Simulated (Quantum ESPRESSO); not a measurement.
# PbSe (Clausthalite): phonons by level of theory, part 4 of 5

Wanted: the same phonon run on PbSe (Clausthalite) at several levels.

Quantum ESPRESSO 7.5; DFT LDA, scalar-relativistic, plane waves, GBRV ultrasoft pseudopotentials.

So far. Step 11 (Zone-centre analysis, PBE, GBRV ultrasoft): With PBE and GBRV ultrasoft the highest optical mode lies at 31 cm⁻¹, -25.3 % from the first level, in a cell 9.0 % larger. Step 15 (Zone-centre response, Wu-Cohen GGA, GBRV ultrasoft): The acoustic modes at Γ come out as far as 0.5 cm⁻¹ from zero, where they should vanish, a small numerical error.

## 16. Zone-centre analysis, Wu-Cohen GGA, GBRV ultrasoft

Level of this step: DFT Wu-Cohen GGA, scalar-relativistic, plane waves, GBRV ultrasoft pseudopotentials (Quantum ESPRESSO).

File dynmat.in:

```
 &input
    fildyn='g.dyn',
    asr='simple',
    fileig='dynmat.eig',
 /
```

Launch:

```sh
$ dynmat.x -in dynmat.in > dynmat.out
```

Log:

```text
[banner, memory and clock lines left out]
Program DYNMAT v.7.5

     Reading Dynamical Matrix from file g.dyn
     ...Force constants read
     ...epsilon and Z* not read (not found on file)
     A direction for q was not specified:TO-LO splitting will be absent

     Polarizability (A^3 units)
     multiply by 1.000000 for Clausius-Mossotti correction
         0.000000    0.000000    0.000000
         0.000000    0.000000    0.000000
         0.000000    0.000000    0.000000

     IR activities are in (D/A)^2/amu units

# mode   [cm-1]    [THz]      IR
    1     -0.00   -0.0000    0.0000
    2     -0.00   -0.0000    0.0000
    3      0.00    0.0000    0.0000
    4     50.01    1.4991    0.0000
    5     50.01    1.4991    0.0000
    6     50.01    1.4991    0.0000
```

Wall time 0.69 s (1 thread of Intel Xeon Platinum 8259CL at 2.50GHz (Skylake/Cascade Lake), shared host).

Numbers from this step:

- highest optical zone-centre mode (no LO-TO term): 50.01 cm⁻¹
- lowest optical zone-centre mode: 50.01 cm⁻¹

Unit eigenvectors of the mass-weighted matrix after the sum rule; no LO-TO term. The modes at Γ (shares of kinetic energy by element, %):

```
mode  frequency (cm⁻¹)  symmetry  Pb %  Se %
   1               0.0  acoustic    72    28
   2               0.0  acoustic    72    28
   3               0.0  acoustic    72    28
   4              50.0       T1u    28    72
   5              50.0       T1u    28    72
   6              50.0       T1u    28    72
```

With Wu-Cohen GGA and GBRV ultrasoft the highest optical mode lies at 50 cm⁻¹, +21.1 % from the first level, in a cell 3.2 % larger.

## 17. A frozen mode, Wu-Cohen GGA, GBRV ultrasoft

The atoms are moved along one mode, by 0.015 Å at most in any Cartesian component, and the restoring forces give its frequency without the response code: a check of the response kernel of this functional.

File frozen.in:

```
 &control
    calculation='scf',
    prefix='x',
    outdir='./tmp',
    pseudo_dir='./pseudo',
    tprnfor=.true.,
 /
 &system
    ibrav=0,
    nat=2,
    ntyp=2,
    ecutwfc=40.0,
    ecutrho=240.0,
    input_dft='wc',
    occupations='smearing',
    smearing='gaussian',
    degauss=0.002,
 /
 &electrons
    conv_thr=1.0d-11,
    mixing_beta=0.7,
    electron_maxstep=100,
 /
ATOMIC_SPECIES
 Pb    207.2000  Pb.upf
 Se     78.9710  Se.upf
CELL_PARAMETERS angstrom
    -3.050353075    0.000000000    3.050353075
     0.000000000    3.050353075    3.050353075
    -3.050353075    3.050353075    0.000000000
ATOMIC_POSITIONS crystal
 Pb     0.000937085  -0.000937085  -0.000937085
 Se     0.497541268   0.502458732   0.502458732
K_POINTS automatic
 12 12 12 0 0 0
```

Launch:

```sh
$ OMP_NUM_THREADS=1 mpirun -n 4 pw.x -nk 4 -in frozen.in > frozen.out
```

Log:

```text
[banners, grids, parts of the stress and lines that vanish by symmetry left out]
[banner, memory and clock lines left out]
Program PWSCF v.7.5

[...]
Exchange-correlation= WC
                           (   1   4  11   4   0   0   0)
[...]
kinetic-energy cutoff     =      40.0000  Ry
     charge density cutoff     =     240.0000  Ry
     scf convergence threshold =      1.0E-11
[...]
Exchange-correlation= WC
                           (   1   4  11   4   0   0   0)
[...]
8 Sym. Ops. (no inversion) found
[...]
number of k points=   163  Gaussian smearing, width (Ry)=  0.0020
[...]
c_bands:  1 eigenvalues not converged
[...]
End of self-consistent calculation
[...]
the Fermi energy is     8.2588 ev
!    total energy              =    -207.52269007 Ry
[...]
convergence has been achieved in  11 iterations
[...]
atom    1 type  1   force =    -0.00000000    0.00043779   -0.00000000
     atom    2 type  2   force =     0.00000000   -0.00043779    0.00000000
     Total force =     0.000619     Total SCF correction =     0.000010

     XML data file, charge density, pseudopotentials, collected wavefunctions
```

Run time: 35 s. Hardware: 4 MPI ranks.

Read from the output:

```yaml
frequency_from_the_forces: 50.8 cm⁻¹
frequency_from_linear_response: 50 cm⁻¹
```

The forces give 50.8 cm⁻¹ against 50.0 cm⁻¹ from linear response after the sum rule.

## 18. Relaxing the cell and atoms, PBE+D3(BJ), GBRV ultrasoft

The potential files stay those of the level before.

This step: DFT PBE+D3(BJ), scalar-relativistic, plane waves, GBRV ultrasoft pseudopotentials (Quantum ESPRESSO 7.5).

File relax.in:

```
 &control
    calculation='vc-relax',
    prefix='x',
    outdir='./tmp',
    pseudo_dir='./pseudo',
    tprnfor=.true.,
    tstress=.true.,
    forc_conv_thr=2.0d-05,
    etot_conv_thr=1.0d-07,
    nstep=40,
 /
 &system
    ibrav=0,
    nat=2,
    ntyp=2,
    ecutwfc=48,
    ecutrho=288.0,
    occupations='smearing',
    smearing='gaussian',
    degauss=0.002,
    vdw_corr='grimme-d3',
    dftd3_version=4,
    dftd3_threebody=.false.,
 /
 &electrons
    conv_thr=1.0d-11,
    mixing_beta=0.7,
    electron_maxstep=100,
 /
 &ions
 /
 &cell
    press_conv_thr=0.2,
 /
ATOMIC_SPECIES
 Pb    207.2000  Pb.upf
 Se     78.9710  Se.upf
CELL_PARAMETERS angstrom
    -3.018201426    0.000000000    3.018201426
     0.000000000    3.018201426    3.018201426
    -3.018201426    3.018201426    0.000000000
ATOMIC_POSITIONS crystal
 Pb     0.000000000   0.000000000   0.000000000
 Se     0.500000000   0.500000000   0.500000000
K_POINTS automatic
 10 10 10 0 0 0
```

Launch:

```sh
$ OMP_NUM_THREADS=1 mpirun -n 4 pw.x -nk 4 -in relax.in > relax.out
```

Log:

```text
[banners, grids, parts of the stress and lines that vanish by symmetry left out]
[banner, memory and clock lines left out]
Program PWSCF v.7.5

[...]
kinetic-energy cutoff     =      48.0000  Ry
     charge density cutoff     =     288.0000  Ry
     scf convergence threshold =      1.0E-11
[...]
energy convergence thresh.=      1.0E-07
     force convergence thresh. =      2.0E-05
     press convergence thresh. =      2.0E-01
     Exchange-correlation= SLA  PW   PBE  PBE
                           (   1   4   3   4   0   0   0)
[...]
48 Sym. Ops., with inversion, found
[...]
number of k points=    47  Gaussian smearing, width (Ry)=  0.0020
[...]
End of self-consistent calculation
[...]
the Fermi energy is     8.9698 ev
!    total energy              =    -207.89421599 Ry
[...]
(   1   4   3   4   0   0   0)
[...]
48 Sym. Ops., with inversion, found
[...]
number of k points=    47  Gaussian smearing, width (Ry)=  0.0020
[...]
c_bands:  1 eigenvalues not converged
     c_bands:  2 eigenvalues not converged
     c_bands:  1 eigenvalues not converged
[...]
c_bands:  1 eigenvalues not converged
[...]
End of self-consistent calculation
[...]
the Fermi energy is     8.2550 ev
!    total energy              =    -207.89572962 Ry
[...]
convergence has been achieved in  13 iterations
[...]
atom    1 type  1   force =    -0.00000000   -0.00000000    0.00000000
     atom    2 type  2   force =     0.00000000    0.00000000   -0.00000000
     Total force =     0.000000     Total SCF correction =     0.000000
[...]
total   stress  (Ry/bohr**3)                   (kbar)     P=        0.07
[...]
XML data file, charge density, pseudopotentials, collected wavefunctions
```

Elapsed: 80 s, on 4 MPI ranks.

The steps of the relaxation:

```
step  energy less that of the first step (eV)  largest force (eV/Å)  pressure (GPa)  volume (Å³)
   1                                   0.0000                0.0000            2.60        54.99
   2                                  -0.0100                0.0000            1.79        55.72
   3                                  -0.0169                0.0000            0.95        56.53
   4                                  -0.0198                0.0000            0.05        57.48
   5                                  -0.0198                0.0000            0.00        57.54
   6                                  -0.0198                0.0000            0.00        57.54
   7                                  -0.0206                0.0000            0.01        57.54
```

```
conventional cell, symmetrised  before  after  change
                         a (Å)   6.036  6.128  +1.5 %
                         b (Å)   6.036  6.128  +1.5 %
                         c (Å)   6.036  6.128  +1.5 %
              volume (Å³/atom)   27.49  28.77  +4.6 %
```

The relaxed structure:

```
CELL_PARAMETERS angstrom
-3.06411 0.00000 3.06411
0.00000 3.06411 3.06411
-3.06411 3.06411 0.00000
ATOMIC_POSITIONS crystal
Pb 0.00000 0.00000 0.00000
Se 0.50000 0.50000 0.50000
```

Numbers from this step:

```yaml
volume_per_atom: 28.77 Å³
pressure: 0.007000 GPa
gap_on_the_k_mesh: 0.3049 eV
```

The volume changes by +4.6 % from the cell with which this run began.

## 19. Ground state, PBE+D3(BJ), GBRV ultrasoft

File scf.in:

```
 &control
    calculation='scf',
    prefix='x',
    outdir='./tmp',
    pseudo_dir='./pseudo',
    tprnfor=.true.,
    tstress=.true.,
 /
 &system
    ibrav=0,
    nat=2,
    ntyp=2,
    ecutwfc=40.0,
    ecutrho=240.0,
    occupations='smearing',
    smearing='gaussian',
    degauss=0.002,
    vdw_corr='grimme-d3',
    dftd3_version=4,
    dftd3_threebody=.false.,
 /
 &electrons
    conv_thr=1.0d-12,
    mixing_beta=0.7,
    electron_maxstep=100,
 /
ATOMIC_SPECIES
 Pb    207.2000  Pb.upf
 Se     78.9710  Se.upf
CELL_PARAMETERS angstrom
    -3.064105819    0.000000000    3.064105819
     0.000000000    3.064105819    3.064105819
    -3.064105819    3.064105819    0.000000000
ATOMIC_POSITIONS crystal
 Pb     0.000000000   0.000000000   0.000000000
 Se     0.500000000   0.500000000   0.500000000
K_POINTS automatic
 12 12 12 0 0 0
```

Launch:

```sh
$ OMP_NUM_THREADS=1 mpirun -n 4 pw.x -nk 4 -in scf.in > scf.out
```

Log:

```text
[banners, grids, parts of the stress and lines that vanish by symmetry left out]
[banner, memory and clock lines left out]
Program PWSCF v.7.5

[...]
kinetic-energy cutoff     =      40.0000  Ry
     charge density cutoff     =     240.0000  Ry
     scf convergence threshold =      1.0E-12
[...]
Exchange-correlation= SLA  PW   PBE  PBE
                           (   1   4   3   4   0   0   0)
[...]
48 Sym. Ops., with inversion, found
[...]
number of k points=    72  Gaussian smearing, width (Ry)=  0.0020
[...]
c_bands:  1 eigenvalues not converged
[...]
End of self-consistent calculation
[...]
the Fermi energy is     8.2508 ev
!    total energy              =    -207.89540219 Ry
[...]
convergence has been achieved in  11 iterations
[...]
atom    1 type  1   force =     0.00000000   -0.00000000    0.00000000
     atom    2 type  2   force =    -0.00000000   -0.00000000    0.00000000
     Total force =     0.000000     Total SCF correction =     0.000000
[...]
total   stress  (Ry/bohr**3)                   (kbar)     P=        0.28
[...]
XML data file, charge density, pseudopotentials, collected wavefunctions
```

Wall time 17 s (4 MPI ranks); 68 s of CPU time.

Read from the output:

* pressure: 0.02800 GPa
* gap on the k-mesh: 0.3048 eV

## 20. Ground state, PBE+D3(BJ), GBRV ultrasoft

scf.in: that of step 19 with these lines changed.

```diff
@@ -14,5 +14,4 @@
     ecutrho=240.0,
-    occupations='smearing',
-    smearing='gaussian',
-    degauss=0.002,
+    occupations='fixed',
+    nbnd=12,
     vdw_corr='grimme-d3',
```

Log:

```text
[banners, grids, parts of the stress and lines that vanish by symmetry left out]
[banner, memory and clock lines left out]
Program PWSCF v.7.5

[...]
kinetic-energy cutoff     =      40.0000  Ry
     charge density cutoff     =     240.0000  Ry
     scf convergence threshold =      1.0E-12
[...]
Exchange-correlation= SLA  PW   PBE  PBE
                           (   1   4   3   4   0   0   0)
[...]
48 Sym. Ops., with inversion, found
[...]
number of k points=    72
[...]
End of self-consistent calculation
[...]
highest occupied, lowest unoccupied level (ev):     8.1371    8.4419
!    total energy              =    -207.89540219 Ry
[...]
convergence has been achieved in  12 iterations
[...]
atom    1 type  1   force =    -0.00000000    0.00000000   -0.00000000
     atom    2 type  2   force =     0.00000000    0.00000000   -0.00000000
     Total force =     0.000000     Total SCF correction =     0.000000
[...]
total   stress  (Ry/bohr**3)                   (kbar)     P=        0.28
[...]
XML data file, charge density, pseudopotentials, collected wavefunctions
```

The job ended after 17 s (4 MPI ranks; 66 s of CPU time).

## 21. Hessian of the dispersion term, PBE+D3(BJ), GBRV ultrasoft

The dispersion term is no part of the electronic response, so its second derivatives are made apart and read by ph.x.

File d3hess.in:

```
 &input
    prefix='x',
    outdir='./tmp',
    step=0.001,
 /
```

Launch:

```sh
$ d3hess.x -in d3hess.in > d3hess.out
```

Log:

```text
[banner, memory and clock lines left out]
Program d3hess v.7.5

     ./tmp/x.save/

     IMPORTANT: XC functional enforced from input :
     Exchange-correlation= PBE
                           (   1   4   3   4   0   0   0)
     Any further DFT definition will be discarded
     Please, verify this is what you really want

     G-vector sticks info

     Check: negative core charge=   -0.000003

     negative rho (up, down):  1.510E-02 0.000E+00

     Differentiation step:           0.001000000000
     DFT-D3 version:    4
     DFT-D3 threebody: F
     Using a general (and memory consuming) algorithm for any q

 |G(force)| =   1.1265600317734818E-002  supercell gradient
 |G(force)| =   5.7603086188361569E-008  supercell gradient for atoms in the unit cell
 |G(force)| =   5.7603086188361569E-008  unit cell gradient

     Number of images for CN:    6   6   6

     Number of images for VdW:   15  15  15

     DFT-D3 dispersion forces in the unit cell:
     atom    1 type  1   force =     0.00000002   -0.00000002   -0.00000002
     atom    2 type  2   force =    -0.00000002    0.00000002    0.00000002

     Number of cells replicated along each semiaxis:   15  15  15

     Number of cells used for Hessian allocations:   15  15  15
     Number of cells in the supercell (Hessian):     29791
     Number of atoms in the supercell (Hessian):     59582
     Hessian allocation dimensions:   1072476

     Three body terms in DFT-D3 disabled for Hessian calculation
     Displacement step:    1   1  -1

 |G(force)| =   1.2081207103794001E-002  supercell gradient
 |G(force)| =   9.7576690538024040E-008  supercell gradient for atoms in the unit cell
 |G(force)| =   9.7576690538024040E-008  unit cell gradient
     Displacement step:    1   1   1

 |G(force)| =   1.2081223857685335E-002  supercell gradient
 |G(force)| =   1.3596658025506814E-007  supercell gradient for atoms in the unit cell
 |G(force)| =   1.3596658025506814E-007  unit cell gradient
 |H(unit cell)| =   1.9514188018092190E-007
     Displacement step:    1   2  -1

 |G(force)| =   1.2081223857685517E-002  supercell gradient
 |G(force)| =   1.3596658025462853E-007  supercell gradient for atoms in the unit cell
 |G(force)| =   1.3596658025462853E-007  unit cell gradient
     Displacement step:    1   2   1

 |G(force)| =   1.2081207103793984E-002  supercell gradient
 |G(force)| =   9.7576690537345011E-008  supercell gradient for atoms in the unit cell
 |G(force)| =   9.7576690537345011E-008  unit cell gradient
 |H(unit cell)| =   1.9514188018213943E-007
     Displacement step:    1   3  -1

 |G(force)| =   1.2081223857685668E-002  supercell gradient
 |G(force)| =   1.3596658025409157E-007  supercell gradient for atoms in the unit cell
 |G(force)| =   1.3596658025409157E-007  unit cell gradient
     Displacement step:    1   3   1

 |G(force)| =   1.2081207103794112E-002  supercell gradient
 |G(force)| =   9.7576690537653212E-008  supercell gradient for atoms in the unit cell
 |G(force)| =   9.7576690537653212E-008  unit cell gradient
 |H(unit cell)| =   1.9514188018017958E-007
     Displacement step:    2   1  -1

 |G(force)| =   1.1265934251027411E-002  supercell gradient
 |G(force)| =   2.2731396271989750E-007  supercell gradient for atoms in the unit cell
 |G(force)| =   2.2731396271989750E-007  unit cell gradient
     Displacement step:    2   1   1

 |G(force)| =   1.1265686424720965E-002  supercell gradient
 |G(force)| =   1.5052194419057483E-007  supercell gradient for atoms in the unit cell
 |G(force)| =   1.5052194419057483E-007  unit cell gradient
 |H(unit cell)| =   3.3943451630023420E-007
     Displacement step:    2   2  -1

 |G(force)| =   1.1265686424720929E-002  supercell gradient
 |G(force)| =   1.5052194418800977E-007  supercell gradient for atoms in the unit cell
 |G(force)| =   1.5052194418800977E-007  unit cell gradient
     Displacement step:    2   2   1

 |G(force)| =   1.1265934251027353E-002  supercell gradient
 |G(force)| =   2.2731396271923170E-007  supercell gradient for atoms in the unit cell
 |G(force)| =   2.2731396271923170E-007  unit cell gradient
 |H(unit cell)| =   3.3943451629962169E-007
     Displacement step:    2   3  -1

 |G(force)| =   1.1265686424720801E-002  supercell gradient
 |G(force)| =   1.5052194419290361E-007  supercell gradient for atoms in the unit cell
 |G(force)| =   1.5052194419290361E-007  unit cell gradient
     Displacement step:    2   3   1

 |G(force)| =   1.1265934251027324E-002  supercell gradient
 |G(force)| =   2.2731396271917347E-007  supercell gradient for atoms in the unit cell
 |G(force)| =   2.2731396271917347E-007  unit cell gradient
 |H(unit cell)| =   3.3943451630427270E-007

     Writing Hessian on file: ./tmp/x.hess
```

Elapsed: 2.6 s, on 1 thread.

## 22. Linear response at Γ, PBE+D3(BJ), GBRV ultrasoft

It starts from a fresh copy of the ground state of step 20.

File ph.in:

```
phonons
 &inputph
    prefix='x',
    outdir='./tmp',
    fildyn='g.dyn',
    tr2_ph=1.0d-18,
    epsil=.true.,
 /
0.000000000000 0.000000000000 0.000000000000
```

Launch:

```sh
$ OMP_NUM_THREADS=1 mpirun -n 4 ph.x -nk 4 -in ph.in > ph.out
```

Log:

```text
[banners, grids, parts of the stress and lines that vanish by symmetry left out]
[banner, memory and clock lines left out]
Program PHONON v.7.5

[...]
Exchange-correlation= PBE
                           (   1   4   3   4   0   0   0)
[...]
kinetic-energy cut-off    =      40.0000  Ry
     charge density cut-off    =     240.0000  Ry
     convergence threshold     =      1.0E-18
[...]
Exchange-correlation= PBE
                           (   1   4   3   4   0   0   0)
[...]
q = (   0.0000000   0.0000000   0.0000000 )
     49 Sym.Ops. (with q -> -q+G )
     G cutoff =  407.6493  (  24309 G-vectors)     FFT grid: ( 45, 45, 45)
     G cutoff =  271.7662  (  13323 G-vectors)  smooth grid: ( 36, 36, 36)
     number of k points=    72
[...]
Mode symmetry, O_h (m-3m)  point group:
[...]
Dielectric constant
[...]
End of electric fields calculation
          Dielectric constant in cartesian axis
[...]
Ey  (        0.00000        4.67356       -0.00000 )
      Ez  (        0.00000       -0.00000        4.67356 )
           atom    2  Se    Mean Z*:       -4.67355
      Ex  (       -4.67355       -0.00000       -0.00000 )
      Ey  (       -0.00000       -4.67355        0.00000 )
      Ez  (       -0.00000        0.00000       -4.67355 )
          Effective charges Sum: Mean:        0.00001
[...]
Effective charges (d Force / dE) in cartesian axis with asr applied:
           atom    1  Pb    Mean Z*:        4.67356
[...]
atom    2  Se    Mean Z*:       -4.67356
[...]
q = (    0.000000000   0.000000000   0.000000000 )
[...]
freq (    1) =      -0.019561 [THz] =      -0.652499 [cm-1]
     freq (    2) =      -0.019561 [THz] =      -0.652499 [cm-1]
     freq (    3) =      -0.019561 [THz] =      -0.652499 [cm-1]
     freq (    4) =       1.580745 [THz] =      52.727994 [cm-1]
     freq (    5) =       1.580745 [THz] =      52.727994 [cm-1]
     freq (    6) =       1.580745 [THz] =      52.727994 [cm-1]
[...]
Mode symmetry, O_h (m-3m)  point group:
     freq (   1-   3) =         -0.7  [cm-1]   --> T_1u G_15  G_4- I
     freq (   4-   6) =         52.7  [cm-1]   --> T_1u G_15  G_4- I
```

The job ended after 5 min (4 MPI ranks).

This step gave:

- miss of the charge sum rule: 1.00e-5 e
- largest acoustic frequency at the zone centre before the sum rule: -0.65 cm⁻¹
- highest optical zone-centre mode (no LO-TO term): 52.73 cm⁻¹
- lowest optical zone-centre mode: 52.73 cm⁻¹
- mean high-frequency dielectric constant: 23.92
- largest Born charge in size (third of the trace): 4.674 e

Born charge (rows field, columns displacement), before the sum rule (e), principal values of the symmetric part by kind of site:

```
atom  atoms with these values    low  middle   high   mean
 Pb1                        1   4.67    4.67   4.67   4.67
 Se2                        1  -4.67   -4.67  -4.67  -4.67
```

In full for Se2:

```
-4.67  0.00  0.00
 0.00 -4.67  0.00
 0.00  0.00 -4.67
```

The acoustic modes at Γ come out as far as 0.7 cm⁻¹ from zero, where they should vanish, a small numerical error; the Born charges miss their sum rule by 1.0e-5 e, which is good.

(Continued in part 5 of 5.)

[Host names and launcher messages were left out of these logs when they were recorded.]

[Logs are printed without paths, hosts, clocks, repeated set-up lines and the standing remarks that a program may print on its own settings, such as how far it seeks lower states.]

[Hosts, paths, dates, database ids (printed as entryN), source tags and the programs' standing remarks are cut or masked in the printed files.]
